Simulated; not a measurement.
## YCrO3: exchange against the Hubbard U, a fit and a prediction

One exchange coupling of YCrO3 was computed for several values of U. Fit a simple law to all rows but one, and predict the row left out.

Program: an electronic-structure code. Level of theory: PBEsol with U = 3.5 eV on Cr d; plane-wave spin-polarised DFT, collinear, default PAW files, exchange couplings from one run's states. Results are calculated unless marked as measured.

In doubt: couplings from runs with rigid moments are approximate, which bears on exchange couplings and what follows from them; warnings of the run leave room for a lower electronic state (in some of the runs), so energies may not be the lowest and differences between runs may mislead.

## Step 1: The structure

Symmetry: Pnma, No. 62, orthorhombic system. Conventional cell: a = 5.540 Å, b = 7.550 Å, c = 5.245 Å, α = 90.00°, β = 90.00°, γ = 90.00°. Nearest to Y lie 8 O at 2.23 to 2.66 Å. Nearest to Cr lie 6 O at 1.98 to 2.00 Å. Nearest to O lie 2 Cr at 1.98 Å and 2 Y at 2.23 to 2.29 Å. Nearest to O lie 2 Cr at 1.99 to 2.00 Å and 3 Y at 2.27 to 2.66 Å. Farther neighbours and most contacts between anions are not listed.

## Step 2: The reference run

input.yaml reads:

```yaml
crystal:
  lattice:
    - [5.5395879, 0.0, 0.0]
    - [0.0, 7.54985526, 0.0]
    - [0.0, 0.0, 10.49087172]
  atoms:
    - { symbol: "Y", position: [0.93178318, 0.75, 0.259156905] }
    - { symbol: "Y", position: [0.93178318, 0.75, 0.759156905] }
    - { symbol: "Y", position: [0.56821682, 0.25, 0.009156905] }
    - { symbol: "Y", position: [0.56821682, 0.25, 0.509156905] }
    - { symbol: "Y", position: [0.43178318, 0.75, 0.490843095] }
    - { symbol: "Y", position: [0.43178318, 0.75, 0.990843095] }
    - { symbol: "Y", position: [0.06821682, 0.25, 0.240843095] }
    - { symbol: "Y", position: [0.06821682, 0.25, 0.740843095] }
    - { symbol: Cr, position: [0.0, 0.5, 0.0], spin: 2.4 }
    - { symbol: Cr, position: [0.0, 0.5, 0.5], spin: -2.4 }
    - { symbol: Cr, position: [0.5, 0.0, 0.25], spin: 2.4 }
    - { symbol: Cr, position: [0.5, 0.0, 0.75], spin: -2.4 }
    - { symbol: Cr, position: [0.5, 0.5, 0.25], spin: -2.4 }
    - { symbol: Cr, position: [0.5, 0.5, 0.75], spin: 2.4 }
    - { symbol: Cr, position: [0.0, 0.0, 0.0], spin: -2.4 }
    - { symbol: Cr, position: [0.0, 0.0, 0.5], spin: 2.4 }
    - { symbol: O, position: [0.46350484, 0.25, 0.303960075] }
    - { symbol: O, position: [0.46350484, 0.25, 0.803960075] }
    - { symbol: O, position: [0.03649516, 0.75, 0.053960075] }
    - { symbol: O, position: [0.03649516, 0.75, 0.553960075] }
    - { symbol: O, position: [0.96350484, 0.25, 0.446039925] }
    - { symbol: O, position: [0.96350484, 0.25, 0.946039925] }
    - { symbol: O, position: [0.53649516, 0.75, 0.196039925] }
    - { symbol: O, position: [0.53649516, 0.75, 0.696039925] }
    - { symbol: O, position: [0.30244933, 0.44474347, 0.096404235] }
    - { symbol: O, position: [0.30244933, 0.44474347, 0.596404235] }
    - { symbol: O, position: [0.19755067, 0.55525653, 0.346404235] }
    - { symbol: O, position: [0.19755067, 0.55525653, 0.846404235] }
    - { symbol: O, position: [0.80244934, 0.05525653, 0.153595765] }
    - { symbol: O, position: [0.80244934, 0.05525653, 0.653595765] }
    - { symbol: O, position: [0.69755066, 0.94474347, 0.403595765] }
    - { symbol: O, position: [0.69755066, 0.94474347, 0.903595765] }
    - { symbol: O, position: [0.69755066, 0.55525653, 0.403595765] }
    - { symbol: O, position: [0.69755066, 0.55525653, 0.903595765] }
    - { symbol: O, position: [0.80244934, 0.44474347, 0.153595765] }
    - { symbol: O, position: [0.80244934, 0.44474347, 0.653595765] }
    - { symbol: O, position: [0.19755067, 0.94474347, 0.346404235] }
    - { symbol: O, position: [0.19755067, 0.94474347, 0.846404235] }
    - { symbol: O, position: [0.30244933, 0.05525653, 0.096404235] }
    - { symbol: O, position: [0.30244933, 0.05525653, 0.596404235] }
magnetization:
  spin_polarized: true
kpoints:
  mp_grid: { grid: [4, 4, 2] }
  band_path:
    path:
      - [0.0, 0.0, 0.0]
      - [0.5, 0.0, 0.0]
      - [0.5, 0.5, 0.0]
      - [0.0, 0.0, 0.0]
      - [0.0, 0.0, 0.5]
      - [0.5, 0.5, 0.5]
      - [0.0, 0.5, 0.0]
    npoints: 11
hamiltonian:
  xc: pbesol
  hubbard:
    sites: [{ species: Cr, l: d, u_eff: 3.5, starting_ns: occupation_matrices }]
scf:
  occupations: { method: fermi_dirac, width: 0.1 }
  lower_state_search: "off"
output:
  write_bands: true
  eigenstates:
    nscf_kmesh: { grid: [6, 4, 3] }
    top_band: c344
    exchange_couplings: { magnetic: [{ species: Cr }], moments: rigid }
checkpoint:
  read: ground.run
```

On the command line:

```bash
dft run input.yaml --threads 32 --pin off --max-ram 143360MiB --backend cuda --events-out ev --progress --plain --runs-dir out
```

Numbers of over 12 decimals in the logs are rounded to 6 here.

The log of the run:

```text
Warning: crystal.symmetry: narrowed to the stabiliser of the occupation matrices — unitary ops 4 → 2, anti-unitary 4 → 2; lowered by the specified shells (site 8, l: d), (site 9, l: d), (site 10, l: d), (site 11, l: d), (site 12, l: d), (site 13, l: d), (site 14, l: d), (site 15, l: d); largest admitted image defect 8.7e-9, smallest excluded 2.2e-5 — at a rounding scale rather than a splitting's, so precision (not ph [...]
[...]
k-point 17 ↓: bands = ["-60.4411", "-60.4411", "-60.4411", "-60.4411", "-57.4792", "-57.4792", "-57.4791", "-57.4791", "-31.9240", "-31.9240", "-31.9240", "-31.9240", "-31.9066", "-31.9066", "-31.9066", "-31.9066", "-31.8733", "-31.8733", "-31.8733", "-31.8733", "-29.0588", "-29.0588", "-29.0588", "-29.0588", "-28.9990", "-28.9990", "-28.9990", "-28.9990", "-28.9658", "-28.9658", "-28.9658", "-28.9658", "-28.8536", [...]
Occupation matrices written to <dir>
[key lines of the parts left out:]
SCF converged after 12 iterations
```

Wall time 24 s (1 × NVIDIA GB200 with 32 threads of Arm Neoverse V2, shared host); peak memory 5.3 GiB; 6 min of CPU time.

The state is antiferromagnetic, the couplings are taken by the formula for rigid moments, and E = −Σ J_ij e_i·e_j over ordered pairs of unit vectors. The series follows the Cr–Cr pairs at 3.81 Å that are the strongest in this run. The other runs read the same saved state with another U_eff and converge it again.

## Step 3: The series

| U (eV) | J (meV) | mean-field temperature (K) | largest moment (μB) | cheapest rotation on the mesh | gap |
| --- | --- | --- | --- | --- | --- |
| 0 | -4.423 | 180 | 2.25 | negative | open |
| 2.1 | ? | ? | ? | ? | ? |
| 3.5 | -1.707 | 68.8 | 2.40 | negative | open |
| 4.9 | -1.209 | 49.2 | 2.44 | negative | open |

The cheapest rotation is the lowest energy of a small turn of the moments; a negative one marks a state that is not the lowest by its couplings. Wanted: J at U = 2.1 eV.

## Step 4: The fit

As a first guess: antiferromagnetic exchange by virtual hops, direct or through an anion, goes as t²/(U + Δ) in its simplest form, with a hopping t and an offset Δ that U does not change. Then 1/|J| is a straight line in U: 1/|J| = a + b U.

| x = U | y = 1/\|J\| | x − x̄ | y − ȳ | fit |
| --- | --- | --- | --- | --- |
| 0 | 0.2261 | -2.80 | -0.320 | 0.2136 |
| 3.5 | 0.5858 | 0.700 | 0.0395 | 0.6295 |
| 4.9 | 0.8271 | 2.1 | 0.281 | 0.7959 |

With x̄ = 2.800 and ȳ = 0.5463, least squares gives b = Σ(x − x̄)(y − ȳ)/Σ(x − x̄)² = 0.1188 and a = ȳ − b x̄ = 0.2136. At x = 2.1 the line gives y = 0.4632, so J = -2.16 meV.

## Step 5: Summary of results

- J predicted by the fit: -2.16 meV
- J of the withheld run: -2.46 meV
- mean-field temperature of the withheld run: 99.1 K
- largest moment of the withheld run: 2.35 μB
- its cheapest rotation and gap: negative, open

**Reading.** The fit predicts -2.16 meV, and the withheld run gave -2.46 meV: a miss of 12 %. The line holds the rows used within 7 % of J. No offset Δ is read from this fit. In 4 of the 4 runs the program gave no Tyablikov temperature (state not lowest). In every row the state is not the lowest by its own couplings, so another order may lie lower. Where the cheapest rotation is negative the state is not the lowest by its own couplings, or nearly so, and the mean-field temperature can be that of another order; the fit is made on J alone.

To bear in mind: Leaving out the upper third of the empty bands moves the rigid couplings by up to 5.0 % in these runs, a measure of how firm the rows are. Couplings at rigid moments can miss size and sign. Temperatures are mean-field values for classical spins, which lie above the model's own transition. Against total energies, these couplings put the other orders at 1.8 meV («antiferro q=(1/2,0,1/2) +−+−+−−+», self-consistent 0.51), 4.3 meV («antiferro q=(1/2,0,1/2) +−+−+−+−», self-consistent 2.3), 6.2 meV («antiferro +−+−», self-consistent 4.4) and 12 meV («ferro ++++», self-consistent 8.4) a magnetic atom above «antiferro q=(0,0,1/2) +−+−−+−+» (free energies at a smearing of 0.1 eV; pairs out to 6.7 Å, the last 1 Å of which moves the sums by up to 0.093 meV; q in fractions of the reciprocal vectors of the smallest cell). The cell is a computed entry of a database, at its computed volume; whether it is the phase that this substance takes at low temperature was not checked, so the results belong to this structure alone. The program's own search for lower states was off in the run that this rests on.

[Logs and program files are shortened in this print: banners, set-up blocks, solver, clock and traceback lines can be left out without a mark of their own.]

[Logs are printed without paths, hosts, clocks, repeated set-up lines and the standing remarks that a program may print on its own settings, such as how far it seeks lower states.]

[Hosts, paths, dates, database ids (printed as entryN), source tags and the programs' standing remarks are cut or masked in the printed files.]

[Where a cell is said to come from a database of computed structures, the database is the Materials Project.]
